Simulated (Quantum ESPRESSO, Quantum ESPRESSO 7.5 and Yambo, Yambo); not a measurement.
**Excitons of GaP (P6_3mc): kernels and approximations**

Wanted: excitons and ε₂ of GaP (P6_3mc), with cost.

Program: Quantum ESPRESSO 7.5 and Yambo 5.3.0. Level of theory: LDA and many-body steps on it, plane waves. Results are calculated unless marked as measured.

### 1. The starting structure

The structure is hexagonal, space group P6_3mc (No. 186). The conventional cell has a = 3.842 Å, b = 3.842 Å, c = 6.333 Å, α = 90.00°, β = 90.00°, γ = 120.00°. Nearest to Ga lie 4 P at 2.36 to 2.37 Å. Nearest to P lie 4 Ga at 2.36 to 2.37 Å. Farther neighbours are not listed.

The cell and positions are those that the Materials Project relaxed with its own functionals (PBE, PBE+U or r2SCAN), kept fixed. This is not the form that GaP usually takes at ambient conditions.

### 2. Empty states on the mesh, 6×6×4 mesh, 81 bands

This step: Quantum ESPRESSO 7.5; DFT, LDA, plane waves, norm-conserving pseudopotentials.

The sums over transitions need many empty states on a uniform mesh; this step solves for them.

File pw.in:

```
&control
  calculation = 'nscf'
  prefix = 'x'
  outdir = 'o'
  pseudo_dir = 'pseudo'
/
&system
  ibrav = 0
  nat = 4
  ntyp = 2
  ecutwfc = 104.0
  nbnd = 81
  force_symmorphic = .true.
/
&electrons
  conv_thr = 1e-9
  electron_maxstep = 80
  diago_full_acc = .true.
  diago_thr_init = 5e-6
/
ATOMIC_SPECIES
  Ga 69.723 Ga.upf
  P 30.974 P.upf
CELL_PARAMETERS angstrom
  3.8417188846 -0.0000000000 0.0000000000
  -1.9208594423 3.3270261483 0.0000000000
  0.0000000000 0.0000000000 6.3329327300
ATOMIC_POSITIONS crystal
  Ga 0.6666666667 0.3333333333 0.5000544900
  Ga 0.3333333333 0.6666666667 0.0000544900
  P 0.6666666667 0.3333333333 0.8739455100
  P 0.3333333333 0.6666666667 0.3739455100
K_POINTS automatic
  6 6 4 0 0 0
```

Launch:

```sh
OMP_NUM_THREADS=1 mpirun -n 4 pw.x -nk 4 -in pw.in > pw.out
```

The log of the run:

```text
Program PWSCF v.7.5 starts

     This program is part of the open-source Quantum ESPRESSO suite
     for quantum simulation of materials; please cite
         "P. Giannozzi et al., J. Phys.:Condens. Matter 21 395502 (2009);
         "P. Giannozzi et al., J. Phys.:Condens. Matter 29 465901 (2017);
         "P. Giannozzi et al., J. Chem. Phys. 152 154105 (2020);
     in publications or presentations arising from this work. More details at

     Atomic positions and unit cell read from directory:
     o/x.save/

     Message from routine setup:
[...]
-134.6184-134.6184 -85.8334 -85.8334 -85.8319 -85.8319 -85.8319 -85.8319
[...]
37.5031  37.5031  37.5031  37.5031  38.5002  38.5002  41.2337  41.2337
    43.7070  43.7070  44.3337  44.3337  44.3337  44.3337  45.6644  45.6644
    45.6644

          k = 0.0000 0.1925 0.0000 (  9795 PWs)   bands (ev):

     [... further k-points ...]

     highest occupied, lowest unoccupied level (ev):     8.0594    9.2533

     XML data file, pseudopotentials, collected wavefunctions

=------------------------------------------------------------------------------=
   JOB DONE.
=------------------------------------------------------------------------------=
```

Elapsed: 32 s, on 4 MPI ranks of Arm Neoverse V1, shared host; peak memory 0.54 GiB; 2.1 min of CPU time.

Numbers from this step:

```yaml
gap: 1.194 eV
k_of_the_valence_top: 0, 0, 0
k_of_the_conduction_bottom: 0, 0, 0
least_direct_gap: 1.194 eV
k_points_computed: 24
lowest_point_of_the_top_converged_band_above_the_valence_top: 36.08 eV
```

On this mesh the gap is 1.194 eV.

The density comes from a self-consistent run that is not shown.

### 3. Conversion and set-up

This step: Yambo 5.3.0; conversion and set-up on LDA, plane waves, norm-conserving pseudopotentials.

The states are converted to the many-body program's format and the q mesh is built.

Launch:

```sh
(cd o/x.save; p2y > p2y.log; mv SAVE ../..); yambo > setup.log
```

The log of the run:

```text
 Yambo, version 5.3.0

 [02] CORE Variables Setup
 =========================

  [02.01] Unit cells
  ==================

  Cell kind             :  HCP
  Atoms in the cell     :  Ga  P
  number of Ga atoms    :  2
  number of P  atoms    :  2

  List of atomic masses
  Mass of Ga    :  69.72300
  Mass of P     :  30.97400

  List of atomic coordinates    : [cc]
  Ga1       :  3.629898  2.095723  5.984406  order 1
  Ga2       : -0.36299E-09   4.1914      0.65211E-03  order 2
  P1       :   3.62990   2.09572  10.45895  order 3
[...]
Q [ 1]         [rlu]:  0.000000  0.000000  0.000000
 Q [ 2]         [rlu]:  0.000000  0.000000  0.250000
 Q [ 3]         [rlu]:  0.000000  0.000000 -0.500000
[...]
Q [ 8]         [rlu]:  0.40939E-16  0.33333      0.25000
 Q [ 9]         [rlu]:  0.40939E-16  0.33333     -0.50000
 Q [10]         [rlu]: -0.61408E-16 -0.50000       0.0000
     [... 12 further rows ...]
 Q [23]         [rlu]: -0.40939E-16 -0.33333      0.25000
 Q [24]         [rlu]: -0.166667 -0.333333  0.250000

  [03.01] X indexes
  =================

   [03.01.01] Sigma indexes
   ========================

 [06] Game Over & Game summary
```

### 4. Screening and self-energy, 6×6×4 mesh, 81 bands, screening to 88.4 eV

Now the one-shot GW correction: screening in the RPA, then the self-energy of the levels asked for.

This step: G0W0 on LDA, plane waves, norm-conserving pseudopotentials.

File gw1.in:

```
HF_and_locXC
gw0
dyson
ppa
em1d
rim_cut
RandQpts= 1000000
RandGvec= 1 RL
EXXRLvcs= 104 Ry
VXCRLvcs= 416 Ry
Chimod= "HARTREE"
% BndsRnXp
 1 | 81 |
%
NGsBlkXp= 6.5 Ry
% LongDrXp
 1 | 1 | 1 |
%
% GbndRnge
 1 | 81 |
%
DysSolver= "n"
ExtendOut
PPAPntXp= 27.21138 eV
% QPkrange
 1 | 1 | 25 | 28 |
%
```

Launch:

```sh
OMP_NUM_THREADS=1 mpirun -n 4 yambo -F gw1.in -J gw1 -C gw1 > gw1.log
```

The log of the run:

```text
 Yambo, version 5.3.0

 [02] CORE Variables Setup
 =========================

  [... cell, symmetries and grids as in the set-up ...]

  [02.05] Energies & Occupations
  ==============================

  [X] === General ===
  [X] Electronic Temperature                        :  0.000000  0.000000 [eV K]
  [X] Bosonic    Temperature                        :  0.000000  0.000000 [eV K]
  [X] Finite Temperature mode                       : no
  [X] El. density                                   :  0.64242E+24 [cm-3]
[...]
Sc/G damping                                     :  0.100000 ev
   Sc bands terminator                              : no
   Sx RL components                                 :   9849

   QP @ state[ 1 ] K range                          :  1  1
   QP @ state[ 1 ] b range                          :  25  28
   GF energies kind                                 : Slater exchange(X)+Perdew & Wang(C)
   GF WF`s kind                                     : Slater exchange(X)+Perdew & Wang(C)
   Xs energies kind                                 : Slater exchange(X)+Perdew & Wang(C)
   Xs WF`s kind                                     : Slater exchange(X)+Perdew & Wang(C)

 [11] Game Over & Game summary
```

Numbers from this step:

* G0W0 gap on the points computed: 2.224 eV
* starting gap on the mesh: 1.194 eV
* k of the valence top: 0, 0, 0
* k of the conduction bottom: 0, 0, 0
* least direct G0W0 gap on the computed points: 2.224 eV

The gap on the mesh goes from 1.19 eV to 2.22 eV, a correction of +1.03 eV.

The gap opens by 1.031 eV; the next steps shift the empty bands rigidly by 1.031 eV.

### 5. Empty states on the mesh, 6×6×4 mesh, 44 bands

This step: Quantum ESPRESSO 7.5; DFT, LDA, plane waves, norm-conserving pseudopotentials.

Edit pw.in of step 2 so:

```diff
@@ -11,3 +11,3 @@
   ecutwfc = 104.0
-  nbnd = 81
+  nbnd = 44
   force_symmorphic = .true.
```

Launch:

```sh
OMP_NUM_THREADS=1 mpirun -n 4 pw.x -nk 4 -in pw.in > pw.out
```

The log of the run:

```text
[banner, memory and clock lines left out]
Program PWSCF v.7.5 starts

     Atomic positions and unit cell read from directory:
     o/x.save/

     Message from routine setup:
     using ibrav=0 with symmetry is DISCOURAGED, use correct ibrav instead

     G-vector sticks info

     bravais-lattice index     =            0
     lattice parameter (alat)  =       7.2598  a.u.
     unit-cell volume          =     546.2397 (a.u.)^3
     number of atoms/cell      =            4
     number of atomic types    =            2
     number of electrons       =        52.00
[...]
19.1455  20.8414  20.8414  21.8654

          k = 0.0000 0.0000-0.3033 (  9842 PWs)   bands (ev):

  -134.6184-134.6184 -85.8334 -85.8334 -85.8319 -85.8319 -85.8319 -85.8319
[...]
7.3480   7.3480  10.0293  10.0293  12.3868  12.3868  12.3868  12.3868
    14.1208  14.1208  17.2706  17.2706  18.0129  18.0129  18.0129  18.0129
    21.3772  21.3773  21.3773  21.3773

          k = 0.0000 0.1925 0.0000 (  9795 PWs)   bands (ev):

     [... further k-points ...]

     highest occupied, lowest unoccupied level (ev):     8.0594    9.2533

     XML data file, pseudopotentials, collected wavefunctions
```

Wall time 13 s (4 MPI ranks); peak memory 0.43 GiB.

Numbers from this step:

* gap: 1.194 eV
* k of the valence top: 0, 0, 0
* k of the conduction bottom: 0, 0, 0
* least direct gap: 1.194 eV
* k points computed: 24
* lowest point of the top converged band, above the valence top: 13.32 eV

On this mesh the gap is 1.194 eV.

### 6. Conversion and set-up

This step: Yambo 5.3.0; conversion and set-up on LDA, plane waves, norm-conserving pseudopotentials.

Launch:

```sh
(cd o/x.save; p2y > p2y.log; mv SAVE ../..); yambo > setup.log
```

The log of the run:

```text
 Yambo, version 5.3.0

 [02] CORE Variables Setup
 =========================

  [02.01] Unit cells
  ==================

  Cell kind             :  HCP
  Atoms in the cell     :  Ga  P
  number of Ga atoms    :  2
  number of P  atoms    :  2

  List of atomic masses
  Mass of Ga    :  69.72300
  Mass of P     :  30.97400

  List of atomic coordinates    : [cc]
  Ga1       :  3.629898  2.095723  5.984406  order 1
  Ga2       : -0.36299E-09   4.1914      0.65211E-03  order 2
  P1       :   3.62990   2.09572  10.45895  order 3
[...]
Q [ 1]         [rlu]:  0.000000  0.000000  0.000000
 Q [ 2]         [rlu]:  0.000000  0.000000  0.250000
 Q [ 3]         [rlu]:  0.000000  0.000000 -0.500000
[...]
Q [ 8]         [rlu]:  0.40939E-16  0.33333      0.25000
 Q [ 9]         [rlu]:  0.40939E-16  0.33333     -0.50000
 Q [10]         [rlu]: -0.61408E-16 -0.50000       0.0000
     [... 12 further rows ...]
 Q [23]         [rlu]: -0.40939E-16 -0.33333      0.25000
 Q [24]         [rlu]: -0.166667 -0.333333  0.250000

  [03.01] X indexes
  =================

   [03.01.01] Sigma indexes
   ========================

 [06] Game Over & Game summary
```

[end of part 1 of 4]

[Paths, hosts, dates, memory and timing lines, banners, echoed tables and standing remarks are left out of the program output.]

[Logs are printed without paths, hosts, clocks, repeated set-up lines and the standing remarks that a program may print on its own settings, such as how far it seeks lower states.]

[Runs of the session that timed out or met a known fault of the program may be left out.]

[Hosts, paths, dates, database ids (printed as entryN), source tags and the programs' standing remarks are cut or masked in the printed files.]
